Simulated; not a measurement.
# NiAgO2: parallel and opposed starts, part 2 of 2

Wanted: the moments of NiAgO2 and the energy of each order that was tried.

Plane-wave spin-polarised DFT; first run at PBE with U = 6 eV on Ni d; each input names its own settings.

So far, largest site moment (μB): step 2 (order 1, typed as ferro ++) 1.41; step 3 (start 2: antiferro q=(0,1/2,0) +−+−) 1.42.

**4. Order 3, typed as antiferro +−**

Level of this step: PBE with U = 6 eV on Ni d; plane-wave spin-polarised DFT, collinear, default PAW files, self-consistent single point.

A self-consistent run from these starting moments shows which magnetic state they lead to.

To compare like with like, the orbital state of the lowest run so far is carried over.

input.yaml reads:

```yaml
crystal:
  lattice:
    - [2.9991629743, 0.0, 0.0]
    - [-1.4995814871, 2.5973513258, 0.0]
    - [0.0, 0.0, 12.315127]
  atoms:
    - { symbol: Ni, position: [0.0, 0.0, 0.5], spin: 2.0 }
    - { symbol: Ni, position: [0.0, 0.0, 0.0], spin: -2.0 }
    - { symbol: Ag, position: [0.66666667, 0.33333333, 0.75] }
    - { symbol: Ag, position: [0.33333333, 0.66666667, 0.25] }
    - { symbol: O, position: [0.33333333, 0.66666667, 0.418062] }
    - { symbol: O, position: [0.66666667, 0.33333333, 0.918062] }
    - { symbol: O, position: [0.66666667, 0.33333333, 0.581938] }
    - { symbol: O, position: [0.33333333, 0.66666667, 0.081938] }
magnetization:
  spin_polarized: true
kpoints:
  mp_grid: { grid: [10, 10, 2] }
hamiltonian:
  xc: pbe
  hubbard:
    occupation_matrices:
      a0_more:
        matrix:
          - [0.996, 0.0, 0.0, 0.0, 0.0]
          - [0.0, 0.9543, 0.0, 0.0, 0.0328]
          - [0.0, 0.0, 0.9543, 0.0328, 0.0]
          - [0.0, 0.0, 0.0328, 0.9683, 0.0]
          - [0.0, 0.0328, 0.0, 0.0, 0.9683]
      a0_less:
        matrix:
          - [0.9957, 0.0, 0.0, 0.0, 0.0]
          - [0.0, 0.5005, 0.0, 0.0, 0.3753]
          - [0.0, 0.0, 0.5005, 0.3753, 0.0]
          - [0.0, 0.0, 0.3753, 0.713, 0.0]
          - [0.0, 0.3753, 0.0, 0.0, 0.713]
      a1_more:
        matrix:
          - [0.996, 0.0, 0.0, 0.0, 0.0]
          - [0.0, 0.9543, 0.0, 0.0, -0.0328]
          - [0.0, 0.0, 0.9543, -0.0328, 0.0]
          - [0.0, 0.0, -0.0328, 0.9683, 0.0]
          - [0.0, -0.0328, 0.0, 0.0, 0.9683]
      a1_less:
        matrix:
          - [0.9957, 0.0, 0.0, 0.0, 0.0]
          - [0.0, 0.5005, 0.0, 0.0, -0.3753]
          - [0.0, 0.0, 0.5005, -0.3753, 0.0]
          - [0.0, 0.0, -0.3753, 0.713, 0.0]
          - [0.0, -0.3753, 0.0, 0.0, 0.713]
    sites:
      - { site: 0, l: d, u_eff: 6.0, starting_ns: [{ spin: up, occupation_matrix: a0_more }, { spin: down, occupation_matrix: a0_less }] }
      - { site: 1, l: d, u_eff: 6.0, starting_ns: [{ spin: up, occupation_matrix: a1_less }, { spin: down, occupation_matrix: a1_more }] }
    projectors: ortho-atomic
scf:
  occupations: { method: fermi_dirac, width: 0.02 }
  lower_state_search: "off"
checkpoint:
  write: ground.run
  compress: false
  write_wavefunctions: false
  write_every: 100000
```

Command:

```sh
dft run input.yaml --threads 4 --pin off --max-ram 8192MiB --backend cpu --events-out ev --progress --plain --runs-dir out
```

Numbers of over 12 decimals in the logs are rounded to 6 here.

The log of the run:

```text
[...]
Crystal: 8 atoms, lattice volume = 95.933 Å³
Basis set: ecut = 420 eV, 1817 PW (Γ)
Bands: 62, of which v1, the nominal top of the filled ones, is band 49 counted from 1 (48 counted from 0)
Symmetry: 12 space group operations
[...]
k-points: 28 of 200
[...]
Starting moments: Σ|m| = 4 μB on 2 of 8 sites
[...]
Free energy (F): -29120.732030 eV
[...]
Internal energy: -29120.722667 eV  (E = F + TS)
E sigma→0 (E₀):  -29120.727348 eV
Entropy (-TS):   -0.009363 eV (-1.170 meV/atom)
Fermi energy:    11.333479 eV
[...]
--- Specified on-site occupations, and those of the state reported ---
  electrons in the specified blocks: 16.5278 specified, 16.5262 found
[...]
Occupation matrices written to <dir>
[key lines of the parts left out:]
SCF converged after 19 iterations
Magnetization: -0.0001 μB (49.0000 up, 49.0000 down)
```

Run time: 10 s. Hardware: 4 threads of Arm Neoverse V1, shared host; peak memory 0.65 GiB; 40 s of CPU time.

Site moment by atom:

| atom | site moment (μB) |
| --- | --- |
| Ni1 | 1.40 |
| Ni2 | -1.40 |
| Ag3 | 0.00 |
| Ag4 | 0.00 |
| O5 | -0.16 |
| O6 | 0.16 |
| O7 | -0.16 |
| O8 | 0.16 |

The run ends antiferromagnetic, with moments up to 1.40 μB, 5.87 meV an atom above the first run in free energy.

**5. Start 4: antiferro q=(0,1/2,0) +−−+**

A self-consistent run from these starting moments shows which magnetic state they lead to.

To compare like with like, the orbital state of the lowest run so far is carried over.

This order needs a doubled cell of 16 atoms.

input.yaml reads:

```yaml
crystal:
  lattice:
    - [2.9991629743, 0.0, 0.0]
    - [-2.9991629742, 5.1947026516, 0.0]
    - [0.0, 0.0, 12.315127]
  atoms:
    - { symbol: Ni, position: [0.0, 0.0, 0.5], spin: 2.0 }
    - { symbol: Ni, position: [0.0, 0.5, 0.5], spin: -2.0 }
    - { symbol: Ni, position: [0.0, 0.0, 0.0], spin: -2.0 }
    - { symbol: Ni, position: [0.0, 0.5, 0.0], spin: 2.0 }
    - { symbol: Ag, position: [0.66666667, 0.166666665, 0.75] }
    - { symbol: Ag, position: [0.66666667, 0.666666665, 0.75] }
    - { symbol: Ag, position: [0.33333333, 0.333333335, 0.25] }
    - { symbol: Ag, position: [0.33333333, 0.833333335, 0.25] }
    - { symbol: O, position: [0.33333333, 0.333333335, 0.418062] }
    - { symbol: O, position: [0.33333333, 0.833333335, 0.418062] }
    - { symbol: O, position: [0.66666667, 0.166666665, 0.918062] }
    - { symbol: O, position: [0.66666667, 0.666666665, 0.918062] }
    - { symbol: O, position: [0.66666667, 0.166666665, 0.581938] }
    - { symbol: O, position: [0.66666667, 0.666666665, 0.581938] }
    - { symbol: O, position: [0.33333333, 0.333333335, 0.081938] }
    - { symbol: O, position: [0.33333333, 0.833333335, 0.081938] }
magnetization:
  spin_polarized: true
kpoints:
  mp_grid: { grid: [10, 5, 2] }
hamiltonian:
  xc: pbe
  hubbard:
    occupation_matrices:
      a0_more:
        matrix:
          - [0.996, 0.0, 0.0, 0.0, 0.0]
          - [0.0, 0.9543, 0.0, 0.0, 0.0328]
          - [0.0, 0.0, 0.9543, 0.0328, 0.0]
          - [0.0, 0.0, 0.0328, 0.9683, 0.0]
          - [0.0, 0.0328, 0.0, 0.0, 0.9683]
      a0_less:
        matrix:
          - [0.9957, 0.0, 0.0, 0.0, 0.0]
          - [0.0, 0.5005, 0.0, 0.0, 0.3753]
          - [0.0, 0.0, 0.5005, 0.3753, 0.0]
          - [0.0, 0.0, 0.3753, 0.713, 0.0]
          - [0.0, 0.3753, 0.0, 0.0, 0.713]
      a1_more:
        matrix:
          - [0.996, 0.0, 0.0, 0.0, 0.0]
          - [0.0, 0.9543, 0.0, 0.0, -0.0328]
          - [0.0, 0.0, 0.9543, -0.0328, 0.0]
          - [0.0, 0.0, -0.0328, 0.9683, 0.0]
          - [0.0, -0.0328, 0.0, 0.0, 0.9683]
      a1_less:
        matrix:
          - [0.9957, 0.0, 0.0, 0.0, 0.0]
          - [0.0, 0.5005, 0.0, 0.0, -0.3753]
          - [0.0, 0.0, 0.5005, -0.3753, 0.0]
          - [0.0, 0.0, -0.3753, 0.713, 0.0]
          - [0.0, -0.3753, 0.0, 0.0, 0.713]
    sites:
      - { site: 0, l: d, u_eff: 6.0, starting_ns: [{ spin: up, occupation_matrix: a0_more }, { spin: down, occupation_matrix: a0_less }] }
      - { site: 1, l: d, u_eff: 6.0, starting_ns: [{ spin: up, occupation_matrix: a0_less }, { spin: down, occupation_matrix: a0_more }] }
      - { site: 2, l: d, u_eff: 6.0, starting_ns: [{ spin: up, occupation_matrix: a1_less }, { spin: down, occupation_matrix: a1_more }] }
      - { site: 3, l: d, u_eff: 6.0, starting_ns: [{ spin: up, occupation_matrix: a1_more }, { spin: down, occupation_matrix: a1_less }] }
    projectors: ortho-atomic
scf:
  occupations: { method: fermi_dirac, width: 0.02 }
  lower_state_search: "off"
checkpoint:
  write: ground.run
  compress: false
  write_wavefunctions: false
  write_every: 100000
```

The log of the run:

```text
[...]
Crystal: 16 atoms, lattice volume = 191.867 Å³
Basis set: ecut = 420 eV, 3695 PW (Γ)
Bands: 123, of which v1, the nominal top of the filled ones, is band 98 counted from 1 (97 counted from 0)
Symmetry: 8 space group operations
[...]
k-points: 36 of 100
[...]
Starting moments: Σ|m| = 8 μB on 4 of 16 sites
[...]
Free energy (F): -58241.372424 eV
[...]
Internal energy: -58241.364603 eV  (E = F + TS)
E sigma→0 (E₀):  -58241.368514 eV
Entropy (-TS):   -0.007821 eV (-0.489 meV/atom)
Fermi energy:    11.186704 eV
[...]
--- Specified on-site occupations, and those of the state reported ---
  electrons in the specified blocks: 33.0556 specified, 33.0781 found
[...]
Occupation matrices written to <dir>
[key lines of the parts left out:]
SCF converged after 18 iterations
Magnetization: 0.0000 μB (98.0000 up, 98.0000 down)
```

It took 48 s on 4 threads; peak memory 1.8 GiB.

The run ends antiferromagnetic, with moments up to 1.42 μB, 11.6 meV an atom above the first run in free energy.

**6. Run 5 (antiferro q=(0,1/2,1/2) +−+−)**

To compare like with like, the orbital state of the lowest run so far is carried over.

This order needs a doubled cell of 16 atoms.

This run holds the same structure in another cell (c 12.315 → 12.675 Å, α 90.0 → 76.3°, β 90.0 → 96.8°).

input.yaml reads:

```yaml
crystal:
  lattice:
    - [2.9991629743, 0.0, 0.0]
    - [-2.9991629742, 5.1947026516, 0.0]
    - [-1.4995814871, 2.5973513258, 12.315127]
  atoms:
    - { symbol: Ni, position: [0.0, 0.75, 0.5], spin: 2.0 }
    - { symbol: Ni, position: [0.0, 0.25, 0.5], spin: -2.0 }
    - { symbol: Ni, position: [0.0, 0.0, 0.0], spin: 2.0 }
    - { symbol: Ni, position: [0.0, 0.5, 0.0], spin: -2.0 }
    - { symbol: Ag, position: [0.66666667, 0.791666665, 0.75] }
    - { symbol: Ag, position: [0.66666667, 0.291666665, 0.75] }
    - { symbol: Ag, position: [0.33333333, 0.208333335, 0.25] }
    - { symbol: Ag, position: [0.33333333, 0.708333335, 0.25] }
    - { symbol: O, position: [0.33333333, 0.124302335, 0.418062] }
    - { symbol: O, position: [0.33333333, 0.624302335, 0.418062] }
    - { symbol: O, position: [0.66666667, 0.707635665, 0.918062] }
    - { symbol: O, position: [0.66666667, 0.207635665, 0.918062] }
    - { symbol: O, position: [0.66666667, 0.875697665, 0.581938] }
    - { symbol: O, position: [0.66666667, 0.375697665, 0.581938] }
    - { symbol: O, position: [0.33333333, 0.292364335, 0.081938] }
    - { symbol: O, position: [0.33333333, 0.792364335, 0.081938] }
magnetization:
  spin_polarized: true
kpoints:
  mp_grid: { grid: [9, 9, 9] }
hamiltonian:
  xc: pbe
  hubbard:
    occupation_matrices:
      a0_more:
        matrix:
          - [0.996, 0.0, 0.0, 0.0, 0.0]
          - [0.0, 0.9543, 0.0, 0.0, 0.0328]
          - [0.0, 0.0, 0.9543, 0.0328, 0.0]
          - [0.0, 0.0, 0.0328, 0.9683, 0.0]
          - [0.0, 0.0328, 0.0, 0.0, 0.9683]
      a0_less:
        matrix:
          - [0.9957, 0.0, 0.0, 0.0, 0.0]
          - [0.0, 0.5005, 0.0, 0.0, 0.3753]
          - [0.0, 0.0, 0.5005, 0.3753, 0.0]
          - [0.0, 0.0, 0.3753, 0.713, 0.0]
          - [0.0, 0.3753, 0.0, 0.0, 0.713]
      a1_more:
        matrix:
          - [0.996, 0.0, 0.0, 0.0, 0.0]
          - [0.0, 0.9543, 0.0, 0.0, -0.0328]
          - [0.0, 0.0, 0.9543, -0.0328, 0.0]
          - [0.0, 0.0, -0.0328, 0.9683, 0.0]
          - [0.0, -0.0328, 0.0, 0.0, 0.9683]
      a1_less:
        matrix:
          - [0.9957, 0.0, 0.0, 0.0, 0.0]
          - [0.0, 0.5005, 0.0, 0.0, -0.3753]
          - [0.0, 0.0, 0.5005, -0.3753, 0.0]
          - [0.0, 0.0, -0.3753, 0.713, 0.0]
          - [0.0, -0.3753, 0.0, 0.0, 0.713]
    sites:
      - { site: 0, l: d, u_eff: 6.0, starting_ns: [{ spin: up, occupation_matrix: a0_more }, { spin: down, occupation_matrix: a0_less }] }
      - { site: 1, l: d, u_eff: 6.0, starting_ns: [{ spin: up, occupation_matrix: a0_less }, { spin: down, occupation_matrix: a0_more }] }
      - { site: 2, l: d, u_eff: 6.0, starting_ns: [{ spin: up, occupation_matrix: a1_more }, { spin: down, occupation_matrix: a1_less }] }
      - { site: 3, l: d, u_eff: 6.0, starting_ns: [{ spin: up, occupation_matrix: a1_less }, { spin: down, occupation_matrix: a1_more }] }
    projectors: ortho-atomic
scf:
  occupations: { method: fermi_dirac, width: 0.02 }
  lower_state_search: "off"
checkpoint:
  write: ground.run
  compress: false
  write_wavefunctions: false
  write_every: 100000
```

The log of the run:

```text
[...]
Crystal: 16 atoms, lattice volume = 191.867 Å³
Basis set: ecut = 420 eV, 3693 PW (Γ)
Bands: 123, of which v1, the nominal top of the filled ones, is band 98 counted from 1 (97 counted from 0)
Symmetry: 4 space group operations
[...]
k-points: 125 of 729 (time reversal used)
[...]
Starting moments: Σ|m| = 8 μB on 4 of 16 sites
[...]
Free energy (F): -58241.354121 eV
[...]
Internal energy: -58241.343109 eV  (E = F + TS)
E sigma→0 (E₀):  -58241.348615 eV
Entropy (-TS):   -0.011012 eV (-0.688 meV/atom)
Fermi energy:    11.228238 eV
[...]
--- Specified on-site occupations, and those of the state reported ---
  electrons in the specified blocks: 33.0556 specified, 33.0736 found
[...]
Occupation matrices written to <dir>
[key lines of the parts left out:]
SCF converged after 20 iterations
Magnetization: 0.0000 μB (98.0000 up, 98.0000 down)
```

Wall time 6 min (4 threads); peak memory 4.4 GiB.

The run ends antiferromagnetic, with moments up to 1.42 μB, 12.7 meV an atom above the first run in free energy.

**7. Run 6 (antiferro q=(0,0,1/2) +−+−)**

To compare like with like, the orbital state of the lowest run so far is carried over.

This order needs a doubled cell of 16 atoms.

This run holds the same structure in another cell (b 5.998 → 2.999 Å, c 12.675 → 24.630 Å, α 76.3 → 90.0°, β 96.8 → 90.0°).

input.yaml, the sections that differ from step 6:

```yaml
crystal:
  lattice:
    - [2.9991629743, 0.0, 0.0]
    - [-1.4995814871, 2.5973513258, 0.0]
    - [0.0, 0.0, 24.630254]
  atoms:
    - { symbol: Ni, position: [0.0, 0.0, 0.25], spin: 2.0 }
    - { symbol: Ni, position: [0.0, 0.0, 0.75], spin: -2.0 }
    - { symbol: Ni, position: [0.0, 0.0, 0.0], spin: 2.0 }
    - { symbol: Ni, position: [0.0, 0.0, 0.5], spin: -2.0 }
    - { symbol: Ag, position: [0.66666667, 0.33333333, 0.375] }
    - { symbol: Ag, position: [0.66666667, 0.33333333, 0.875] }
    - { symbol: Ag, position: [0.33333333, 0.66666667, 0.125] }
    - { symbol: Ag, position: [0.33333333, 0.66666667, 0.625] }
    - { symbol: O, position: [0.33333333, 0.66666667, 0.209031] }
    - { symbol: O, position: [0.33333333, 0.66666667, 0.709031] }
    - { symbol: O, position: [0.66666667, 0.33333333, 0.459031] }
    - { symbol: O, position: [0.66666667, 0.33333333, 0.959031] }
    - { symbol: O, position: [0.66666667, 0.33333333, 0.290969] }
    - { symbol: O, position: [0.66666667, 0.33333333, 0.790969] }
    - { symbol: O, position: [0.33333333, 0.66666667, 0.040969] }
    - { symbol: O, position: [0.33333333, 0.66666667, 0.540969] }
kpoints:
  mp_grid: { grid: [10, 10, 1] }
# magnetization, hamiltonian, scf, checkpoint: as in step 6
```

The log of the run:

```text
[...]
Crystal: 16 atoms, lattice volume = 191.867 Å³
Basis set: ecut = 420 eV, 3611 PW (Γ)
Bands: 123, of which v1, the nominal top of the filled ones, is band 98 counted from 1 (97 counted from 0)
Symmetry: 12 space group operations
[...]
k-points: 14 of 100 (time reversal used)
[...]
Starting moments: Σ|m| = 8 μB on 4 of 16 sites
[...]
Free energy (F): -58241.514313 eV
[...]
Internal energy: -58241.500140 eV  (E = F + TS)
E sigma→0 (E₀):  -58241.507226 eV
Entropy (-TS):   -0.014173 eV (-0.886 meV/atom)
Fermi energy:    11.290283 eV
[...]
--- Specified on-site occupations, and those of the state reported ---
  electrons in the specified blocks: 33.0556 specified, 33.0540 found
[...]
Occupation matrices written to <dir>
[key lines of the parts left out:]
SCF converged after 18 iterations
Magnetization: 0.0000 μB (98.0000 up, 98.0000 down)
```

Elapsed: 19 s, on 4 threads; peak memory 1.1 GiB.

The run ends antiferromagnetic, with moments up to 1.41 μB, 2.73 meV an atom above the first run in free energy.

**8. Energies of the orders**

Lowest of the starts tried; no proof of the ground state. Ranking, by row:

| typed order | final state | order kept | energy over the lowest (meV an atom) | energy (meV a magnetic atom) | largest moment (μB) | net moment (μB a cell) | atoms |
| --- | --- | --- | --- | --- | --- | --- | --- |
| ferro ++ | ferromagnetic | yes | 0 | 0 | 1.408 | 2 | 8 |
| antiferro q=(0,0,1/2) +-+- | antiferromagnetic | yes | 2.729 | 10.91 | 1.406 | 0 | 16 |
| antiferro +- | antiferromagnetic | yes | 5.869 | 23.48 | 1.403 | 0 | 8 |
| antiferro q=(0,1/2,0) +-+- | antiferromagnetic | yes | 11.07 | 44.27 | 1.416 | 0 | 16 |
| antiferro q=(0,1/2,0) +--+ | antiferromagnetic | yes | 11.6 | 46.39 | 1.417 | 0 | 16 |
| antiferro q=(0,1/2,1/2) +-+- | antiferromagnetic | yes | 12.74 | 50.96 | 1.417 | 0 | 16 |

**9. Check by the couplings**

Couplings from a run on the lowest state (constrained moments), for some of the shells:

| pair | distance (Å) | mean J (meV) | range within the shell (meV) |
| --- | --- | --- | --- |
| Ni–Ni | 3.00 | 4.16 | 0 |
| Ni–Ni | 5.19 | 0.00524 | 0 |
| Ni–Ni | 6.00 | 4.47 | 0 |
| Ni–Ni | 6.16 | 0.677 | 0 |
| Ni–Ni | 6.85 | 0.329 | 0 |
| Ni–Ni | 7.94 | 0.00597 | 0 |
| Ni–Ni | 8.06 | 0.111 | 0 |
| Ni–Ni | 8.60 | 0.200 | 0 |

With E = −Σ J e·e over ordered pairs, summed pair by pair out to 10.90 Å, the orders cost (meV a magnetic atom):

| typed order | self-consistent | from the couplings |
| --- | --- | --- |
| ferro ++ | 0.0 | 0.0 |
| antiferro q=(0,0,1/2) +-+- | 10.9 | 8.6 |
| antiferro +- | 23.5 | 17.3 |
| antiferro q=(0,1/2,0) +-+- | 44.3 | 40.3 |
| antiferro q=(0,1/2,0) +--+ | 46.4 | 44.5 |
| antiferro q=(0,1/2,1/2) +-+- | 51.0 | 42.4 |

**10. What came out**

```json
{"lowest state found": "ferromagnetic (typed ferro ++)", "largest site moment in that state": "1.41 μB", "net moment a cell in that state": "2 μB", "next state": "antiferromagnetic, 10.9 meV a magnetic atom higher"}
```

**Reading.** Of the runs that finished, the ferromagnetic state from the start «ferro ++» lies lowest, with moments up to 1.41 μB, 11 meV a magnetic atom below the next, an antiferromagnetic state. The moments on Ni change by no more than 2 % between the orders, so they keep their size. The couplings rank the orders otherwise than the self-consistent runs; why was not tested.

Caveats: The k meshes of the cells are not all equivalent, which blurs small differences. Only free energies at a smearing of 0.02 eV are compared; with states at the Fermi level the differences shift at zero width. Only the starts of this study were tried; further patterns, canted and longer-period orders are not in the ranking. The cell is a computed entry of a database, at its computed volume; whether it is the phase that this substance takes at low temperature was not checked, so the results belong to this structure alone. This state has no gap, for one spin at least. Whether the real crystal is a metal was not checked: correlation or a distortion that this level or cell lacks can open a gap in such compounds, and a U can create order in a metal.

[Logs and program files are shortened in this print: banners, set-up blocks, solver, clock and traceback lines can be left out without a mark of their own.]

[Logs are printed without paths, hosts, clocks, repeated set-up lines and the standing remarks that a program may print on its own settings, such as how far it seeks lower states.]

[Hosts, paths, dates, database ids (printed as entryN), source tags and the programs' standing remarks are cut or masked in the printed files.]

[Where a cell is said to come from a database of computed structures, the database is the Materials Project.]
